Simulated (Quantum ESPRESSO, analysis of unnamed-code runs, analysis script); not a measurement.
## Where V_O puts its levels in Li2O (Fm-3m) (Quantum ESPRESSO)

Aim: transition levels and formation energies of V_O in Li2O (Fm-3m), from a cell of 81 host atoms with 1 O taken out.

Program: Quantum ESPRESSO 7.5. Level of theory: Quantum ESPRESSO plane-wave DFT, PBEsol, GBRV 1.5 PBEsol potentials. Results are calculated unless marked as measured.

## (1) Starting point

The cell holds 80 atoms: 54 Li and 26 O. Cell: a = 9.583 Å, b = 9.583 Å, c = 9.583 Å, α = 60.0°, β = 60.0°, γ = 60.0°. It derives from Li2O (space group Fm-3m). Nearest the centre at fractional (0.667, 0.333, 0.667): Li58 at 1.96 Å, Li34 at 1.96 Å, Li31 at 1.96 Å, Li68 at 1.96 Å, Li44 at 1.96 Å, Li71 at 1.96 Å, Li40 at 1.96 Å, Li62 at 1.96 Å.

Structure file:

```
CELL_PARAMETERS angstrom
0.00000 6.77637 6.77637
6.77637 0.00000 6.77637
6.77637 6.77637 0.00000
ATOMIC_POSITIONS crystal
Li 0.25000 0.25000 0.25000
Li 0.08333 0.08333 0.08333
O 0.00000 0.00000 0.00000
Li 0.25000 0.25000 0.58333
Li 0.08333 0.08333 0.41667
O 0.00000 0.00000 0.33333
Li 0.25000 0.25000 0.91667
Li 0.08333 0.08333 0.75000
O 0.00000 0.00000 0.66667
Li 0.25000 0.58333 0.25000
Li 0.08333 0.41667 0.08333
O 0.00000 0.33333 0.00000
Li 0.25000 0.58333 0.58333
Li 0.08333 0.41667 0.41667
O 0.00000 0.33333 0.33333
Li 0.25000 0.58333 0.91667
Li 0.08333 0.41667 0.75000
O 0.00000 0.33333 0.66667
Li 0.25000 0.91667 0.25000
Li 0.08333 0.75000 0.08333
O 0.00000 0.66667 0.00000
Li 0.25000 0.91667 0.58333
Li 0.08333 0.75000 0.41667
O 0.00000 0.66667 0.33333
Li 0.25000 0.91667 0.91667
Li 0.08333 0.75000 0.75000
O 0.00000 0.66667 0.66667
Li 0.58333 0.25000 0.25000
Li 0.41667 0.08333 0.08333
O 0.33333 0.00000 0.00000
Li 0.58333 0.25000 0.58333
Li 0.41667 0.08333 0.41667
O 0.33333 0.00000 0.33333
Li 0.58333 0.25000 0.91667
Li 0.41667 0.08333 0.75000
O 0.33333 0.00000 0.66667
Li 0.58333 0.58333 0.25000
Li 0.41667 0.41667 0.08333
O 0.33333 0.33333 0.00000
Li 0.58333 0.58333 0.58333
Li 0.41667 0.41667 0.41667
O 0.33333 0.33333 0.33333
Li 0.58333 0.58333 0.91667
Li 0.41667 0.41667 0.75000
O 0.33333 0.33333 0.66667
Li 0.58333 0.91667 0.25000
Li 0.41667 0.75000 0.08333
O 0.33333 0.66667 0.00000
Li 0.58333 0.91667 0.58333
Li 0.41667 0.75000 0.41667
O 0.33333 0.66667 0.33333
Li 0.58333 0.91667 0.91667
Li 0.41667 0.75000 0.75000
O 0.33333 0.66667 0.66667
Li 0.91667 0.25000 0.25000
Li 0.75000 0.08333 0.08333
O 0.66667 0.00000 0.00000
Li 0.91667 0.25000 0.58333
Li 0.75000 0.08333 0.41667
O 0.66667 0.00000 0.33333
Li 0.91667 0.25000 0.91667
Li 0.75000 0.08333 0.75000
O 0.66667 0.00000 0.66667
Li 0.91667 0.58333 0.25000
Li 0.75000 0.41667 0.08333
O 0.66667 0.33333 0.00000
Li 0.91667 0.58333 0.58333
Li 0.75000 0.41667 0.41667
O 0.66667 0.33333 0.33333
Li 0.91667 0.58333 0.91667
Li 0.75000 0.41667 0.75000
Li 0.91667 0.91667 0.25000
Li 0.75000 0.75000 0.08333
O 0.66667 0.66667 0.00000
Li 0.91667 0.91667 0.58333
Li 0.75000 0.75000 0.41667
O 0.66667 0.66667 0.33333
Li 0.91667 0.91667 0.91667
Li 0.75000 0.75000 0.75000
O 0.66667 0.66667 0.66667
```

Screening for the image-charge correction: ε∞ = 2.94, ε0 = 7.43, from a response run on this crystal (DFPT, PBEsol, ph.x of Quantum ESPRESSO) at that run's own cell.

The relaxed host is scaled by −1.4 % along all axes; the dielectric constants are those of the unstrained host.

The cell's shortest repeat is 9.6 Å.

## (2) Quantum ESPRESSO: the charge states

Each charge needs its own total energy at its own relaxed structure. These runs start from structures relaxed at a lower cutoff in the same cell. A uniform background keeps charged cells neutral.

Method: Quantum ESPRESSO plane-wave DFT, PBEsol, GBRV 1.5 PBEsol potentials. One state in full; the table below says how the others differ.

Input file pw.in:

```
&CONTROL
  calculation = 'relax'
  prefix = 'pwscf'
  outdir = './tmp'
  pseudo_dir = './pseudo'
  tprnfor = .true.
  disk_io = 'low'
  nstep = 70
  forc_conv_thr = 0.00097
  etot_conv_thr = 0.0001
/
&SYSTEM
  ibrav = 0
  nat = 80
  ntyp = 2
  ecutwfc = 40
  ecutrho = 324
  nbnd = 162
  occupations = 'smearing'
  smearing = 'fd'
  degauss = 0.00073499
  tot_charge = 2
  nosym = .true.
/
&ELECTRONS
  conv_thr = 8d-08
  electron_maxstep = 100
  mixing_beta = 0.5
/
&IONS
  ion_dynamics = 'bfgs'
/
ATOMIC_SPECIES
Li     6.9400 li_pbesol_v1.4.uspp.F.UPF
O     15.9990 o_pbesol_v1.2.uspp.F.UPF
CELL_PARAMETERS angstrom
   0.0000000000    6.7763697201    6.7763697201
   6.7763697201    0.0000000000    6.7763697201
   6.7763697201    6.7763697201    0.0000000000
ATOMIC_POSITIONS crystal
Li     0.2511195956    0.2487351751    0.2508260803
Li     0.0846315747    0.0800399226    0.0846170871
[... 28 atom lines left out ...]
Li     0.5708396894    0.2369150910    0.5704103331
[... 2 atom lines left out ...]
Li     0.5707269191    0.2382133045    0.9542595881
[... 5 atom lines left out ...]
Li     0.5712547281    0.6205727951    0.5707340961
[... 3 atom lines left out ...]
Li     0.3787037819    0.4289601219    0.7631918130
O      0.3358392939    0.3329767860    0.6667376696
[... 8 atom lines left out ...]
O      0.3358050106    0.6641949097    0.6667847433
[... 2 atom lines left out ...]
O      0.6670546710    0.0026900374   -0.0025778727
Li     0.9561679382    0.2369137497    0.5706254410
[... 3 atom lines left out ...]
Li     0.7633191603    0.0460247482    0.7619631483
[... 5 atom lines left out ...]
Li     0.7634928008    0.4291574318    0.3790079019
O      0.6670452245    0.3332376746    0.3356811542
[... 1 atom line left out ...]
Li     0.7636800994    0.4301369580    0.7633365734
[... 8 atom lines left out ...]
O      0.6672074801    0.6645567970    0.6668604287
K_POINTS crystal
1
0.25 0.25 0.25 1.0
```

Input file pp_potential.in:

```
&INPUTPP
  prefix = 'pwscf'
  outdir = './tmp'
  filplot = 'potential.dat'
  plot_num = 11
/
&PLOT
  nfile = 1
  filepp(1) = 'potential.dat'
  iflag = 3
  output_format = 6
  fileout = 'potential.cube'
/
```

Run with:

```sh
OMP_NUM_THREADS=1 mpirun -n 4 pw.x -in pw.in > pw.out
OMP_NUM_THREADS=1 mpirun -n 4 pp.x -in pp_potential.in > pp_potential.out
```

Output:

```text
[shortened: banners, details of potentials and solvers, and blank lines are left out]
     one sub-group per band group will be used
     scalapack distributed-memory algorithm (size of sub-group:  2*  2 procs)
     bravais-lattice index     =            0
     lattice parameter (alat)  =      18.1097  a.u.
     unit-cell volume          =    4199.6962 (a.u.)^3
     number of atoms/cell      =           80
     number of atomic types    =            2
     number of electrons       =       316.00
     number of Kohn-Sham states=          162
     kinetic-energy cutoff     =      40.0000  Ry
     charge density cutoff     =     324.0000  Ry
     scf convergence threshold =      8.0E-08
     mixing beta               =       0.5000
     number of iterations used =            8  plain     mixing
     energy convergence thresh.=      1.0E-04
     force convergence thresh. =      9.7E-04
     Exchange-correlation= SLA  PW   PSX  PSC
                           (   1   4  10   8   0   0   0)
     nstep                     =           70
     crystal axes: (cart. coord. in units of alat)
               a(1) = (   0.000000   0.707107   0.707107 )
               a(2) = (   0.707107   0.000000   0.707107 )
               a(3) = (   0.707107   0.707107   0.000000 )
     PseudoPot. # 1 for Li read from file:
     li_pbesol_v1.4.uspp.F.UPF
     Pseudo is Ultrasoft, Zval =  3.0
     PseudoPot. # 2 for O  read from file:
     o_pbesol_v1.2.uspp.F.UPF
     Pseudo is Ultrasoft + core correction, Zval =  6.0
[...]
atomic species   valence    mass     pseudopotential
     Li                3.00     6.94000     Li( 1.00)
     O                 6.00    15.99900     O ( 1.00)
     No symmetry found
     site n.     atom                  positions (alat units)
         1        Li     tau(   1) = (   0.3532432   0.3549292   0.3534507  )
[...]
number of k points=     1  Fermi-Dirac smearing, width (Ry)=  0.0007
                       cart. coord. in units 2pi/alat
        k(    1) = (   0.1767767   0.1767767   0.1767767), wk =   2.0000000
     Dense  grid:   413149 G-vectors     FFT dimensions: ( 108, 108, 108)
     Smooth grid:   143471 G-vectors     FFT dimensions: (  75,  75,  75)
     starting charge     293.6563, renormalised to     316.0000
     Self-consistent Calculation
     iteration #  1     ecut=    40.00 Ry     beta= 0.50
     total energy              =   -1621.52185744 Ry
     estimated scf accuracy    <       2.52286942 Ry
     iteration #  2     ecut=    40.00 Ry     beta= 0.50
[...]
total energy              =   -1621.47729093 Ry
     estimated scf accuracy    <       0.00000200 Ry
     iteration # 11     ecut=    40.00 Ry     beta= 0.50
[...]
k = 0.1768 0.1768 0.1768 ( 17928 PWs)   bands (ev):
   -39.3142 -39.2931 -39.2867 -39.2801 -39.2679 -39.2610 -39.2552 -39.2375
[...]
the Fermi energy is     4.5512 ev
!    total energy              =   -1621.47729143 Ry
     estimated scf accuracy    <          7.9E-09 Ry
[...]
convergence has been achieved in  11 iterations
     Forces acting on atoms (cartesian axes, Ry/au):
     atom    1 type  1   force =     0.00023653   -0.00047477    0.00007187
[...]
Total force =     0.005587     Total SCF correction =     0.000266
[...]
bfgs converged in   1 scf cycles and   0 bfgs steps
[...]
End of BFGS Geometry Optimization
     Final energy             =   -1621.4772914288 Ry
[...]
ATOMIC_POSITIONS (crystal)
Li               0.2511195956        0.2487351751        0.2508260803
[...]
JOB DONE.
```

Elapsed: 73 s, on 4 MPI ranks of Arm Neoverse V1, shared host; peak memory 1.4 GiB.

The runs, on 4 MPI ranks of Arm Neoverse V1, shared host:

```
charge  moment held (μB)                k-points   occupations    outcome  force calls  largest force component (eV/Å)     time
    +2           no spin  one point at (¼, ¼, ¼)  0.01 eV wide  converged            1                           0.024     73 s
     0           no spin  one point at (¼, ¼, ¼)         fixed  converged            2                           0.022  1.8 min
    +1                 1  one point at (¼, ¼, ¼)         fixed  converged            1                           0.025  3.5 min
```

## (3) Corrections and levels

A charged cell interacts with its periodic copies and the background. The energy of a point charge, screened by the host's static dielectric constant, removes the leading part. The potential at far atoms (Gaussian weight of 0.7 Å), less the host's and less the model's, gives a shift, which enters times the charge.

The host is the defect-free supercell at the same k-points; band edges come from the unit cell, dense mesh. Chemical potentials: Li (bcc) and O (O2 molecule), in the same program.

Quantum ESPRESSO, by state, in eV:

```csv
charge,moment (μB),"energy over the host, electrons at the valence top",point-charge term,shift at far sites,its spread,correction
+2,0,438.612,1.312,-0.201,0.067,0.910
0,0,443.177,0.000,-0.147,0.020,0.000
+1,1,440.485,0.328,-0.152,0.036,0.176
```

Potentials at atomic sites for charge +2, some of the atoms:

| atom | distance from the model charge, at the starting site (Å) | potential less the host's (eV) | point-charge model (eV) |
| --- | --- | --- | --- |
| Li40 | 2.248 | -0.447 | -0.480 |
| Li31 | 2.257 | -0.457 | -0.473 |
| O54 | 3.171 | -0.175 | -0.046 |
| O80 | 3.178 | -0.181 | -0.044 |
| Li41 | 3.789 | -0.096 | 0.105 |
| Li78 | 3.792 | -0.091 | 0.106 |
| Li59 | 3.794 | -0.097 | 0.106 |
| Li7 | 3.797 | -0.096 | 0.107 |
| Li61 | 3.799 | -0.099 | 0.107 |
| O30 | 4.532 | -0.126 | 0.222 |
| Li17 | 4.919 | 0.035 | 0.183 |
| Li79 | 4.923 | 0.039 | 0.183 |
| Li28 | 4.925 | 0.036 | 0.183 |
| O36 | 5.530 | 0.018 | 0.221 |
| Li32 | 5.865 | 0.101 | 0.230 |
| Li19 | 5.874 | -0.033 | 0.271 |

Levels between the charges obtained, the lowest state of each, in eV from the valence top:

```
  level  corrected  uncorrected
(+2/+1)      1.139        1.873
 (+1/0)      2.516        2.692
```

Limit set by the element alone; other compounds of these elements are not counted. Chemical potentials from the elements' reference states: Li 0.00 eV, O -5.63 eV. Formation energies (Li-rich), with the Fermi level at the valence top and at the conduction bottom (gap 4.97 eV):

```csv
charge,at valence top (eV),at conduction bottom (eV),correction included (eV)
+2,-2.56,7.38,0.91
+1,-1.42,3.55,0.18
0,1.10,1.10,0.00
```

```
Fermi level (eV)  lowest formation energy (eV)
            0.00                         -2.56
            0.45                         -1.65
            0.90                         -0.75
            1.35                         -0.06
            1.81                          0.39
            2.26                          0.84
            2.71                          1.10
            3.16                          1.10
            3.61                          1.10
            4.07                          1.10
            4.52                          1.10
            4.97                          1.10
```

Limit set by the element alone; other compounds of these elements are not counted. Chemical potentials from the elements' reference states: O 0.00 eV, Li -2.81 eV. Formation energy by charge state (O-rich; gap 4.97 eV):

```
charge  at valence top (eV)  at conduction bottom (eV)  correction included (eV)
    +2                 3.07                      13.01                      0.91
    +1                 4.21                       9.18                      0.18
     0                 6.73                       6.73                      0.00
```

```tsv
Fermi level (eV)	lowest formation energy (eV)
0.00	3.07
0.45	3.98
0.90	4.88
1.35	5.57
1.81	6.02
2.26	6.47
2.71	6.73
3.16	6.73
3.61	6.73
4.07	6.73
4.52	6.73
4.97	6.73
```

## (4) Summary of results

| Item | Value |
| --- | --- |
| gap of the host | 4.97 eV |
| level (plus 2/plus 1) | 1.14 eV above the valence top |
| level (plus 1/0) | 2.52 eV above the valence top |
| formation energy at charge plus 2, Fermi level at the valence top, the exchanged atoms from their elements | 3.07 eV |
| formation energy at charge plus 1, Fermi level at the valence top, the exchanged atoms from their elements | 4.21 eV |
| formation energy at charge 0, Fermi level at the valence top, the exchanged atoms from their elements | 6.73 eV |

In words: With Quantum ESPRESSO, V_O has (+2/+1) at 1.14 and (+1/0) at 2.52 eV above the valence top, in a gap of 4.97 eV (charges 0 to +2 were run). The largest correction, 0.910 eV at charge +2, is 1.312 eV from the point charge and -0.402 eV from the shift. The cell is strained by -1.40 % along each axis, and the dielectric constants are those of the unstrained crystal. The potential shift scatters over the far sites; times the charge that is up to 0.13 eV, a measure of how far the corrections hold. Under Li-rich conditions the lowest formation energy of the charges run is negative for Fermi levels from 0.00 to 1.42 eV. The elemental reference is the O2 molecule, taken at 0 K, with no correction of the binding and no zero-point energy. Keep in mind: one k-point off the zone centre stands for the whole zone; PBEsol makes the gap too small and tends to spread out bound carriers.

[Logs are printed without paths, hosts, clocks, repeated set-up lines and the standing remarks that a program may print on its own settings, such as how far it seeks lower states.]

[Hosts, paths, dates, database ids (printed as entryN), source tags and the programs' standing remarks are cut or masked in the printed files.]

[Where a table of states has a column of steps, it counts the stored structures, which are thinned; the runs took as many ionic steps or more.]

[For some hosts the program warned that the k-mesh of the response run may be too coarse for force constants and the static dielectric constant; such warnings are not shown here.]
